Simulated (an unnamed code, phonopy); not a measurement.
## InP: zero-point energy against volume, fitted and tested on a withheld row

The database entry behind the starting cell differs from later determinations by our own check (0.1 to 0.3 % short, probably kX units), so it need not match the best structure at ambient conditions.

System: InP, 1 In and 1 P in the cell, space group F-43m. From the study “InP (F-43m): a volume series of phonon spectra”.

Method: DFT LDA, scalar-relativistic, plane waves, PAW (unnamed code). Settings shared by all rows: cutoff 420 eV. The log warns that the k-mesh is coarse for the response calculation and asks for a check on a denser one.

The table, with one value held back:

| volume (Å³/atom) | zero-point energy (meV/atom) |
| --- | --- |
| 23.99 | 39.794 |
| 24.361 | ? |
| 24.732 | 38.475 |
| 25.103 | 37.831 |
| 25.474 | 37.199 |
| 25.969 | 36.371 |

What zero-point energy should the row at volume = 24.361 Å³/atom hold? Fit a suitable law to the other rows.

**Law.** The zero-point energy is half the sum of ħω, so with a mean Grüneisen parameter its logarithm is a straight line in u = ln(V/25.103). In symbols, ln E_zp = c0 + c1 u, with zero-point energy in meV/atom.

**Fit.** Least squares on 5 rows: the means are -0.0023304 for u and 3.63538 for ln E_zp; the sums about the means are Sxx = 0.00361668 and Sxy = -0.00409914. So c1 = Sxy/Sxx = -1.1334 and c0 = 3.63538 − c1 × (-0.0023304) = 3.63274.

```
volume (Å³/atom)          u  ln E_zp  computed      fit  computed − fit
           23.99   -0.04535   3.6837    39.794  39.8109         -0.0169
          24.732  -0.014889   3.6500    38.475  38.4599          0.0151
          25.103          0   3.6331    37.831  37.8163          0.0147
          25.474   0.014671   3.6163    37.199  37.1927          0.0063
          25.969   0.033916   3.5938    36.371  36.3902         -0.0192
```

The slope gives a mean γ = −c1 = 1.13, weighted by frequency.

**Prediction.** At volume = 24.361 Å³/atom, u = -0.030004, the fit gives ln E_zp = 3.6667, so the law predicts 39.1244 meV/atom. The computed value is 39.129 meV/atom, 0.0046 above the prediction (under 0.1 % of it). The row lies between fitted rows, so this is an interpolation.

Measured cost of this study's runs, whether or not they are used above (unnamed code, LDA, InP, 2 atoms, cutoff 420 eV), all on 4 threads of Arm Neoverse V2, shared host:

| run | k-mesh | q-mesh | runs | wall time |
| --- | --- | --- | --- | --- |
| SCF | 6×6×6 | – | 1 | 0.4 s |
| cell relaxation | 10×10×10 | – | 1 | 3.1 s |
| cell relaxation | 12×12×12 | – | 1 | 2.5 s |
| DFPT phonons | 12×12×12 | 4×4×4 | 6 | 3.4 to 3.5 min each |
| SCF | 12×12×12 | – | 5 | 1 to 1.1 s each |

[Logs are printed without paths, hosts, clocks, repeated set-up lines and the standing remarks that a program may print on its own settings, such as how far it seeks lower states.]

[Hosts, paths, dates, database ids (printed as entryN), source tags and the programs' standing remarks are cut or masked in the printed files.]

[A step with changed settings may run another functional than the one named; its input shows which.]
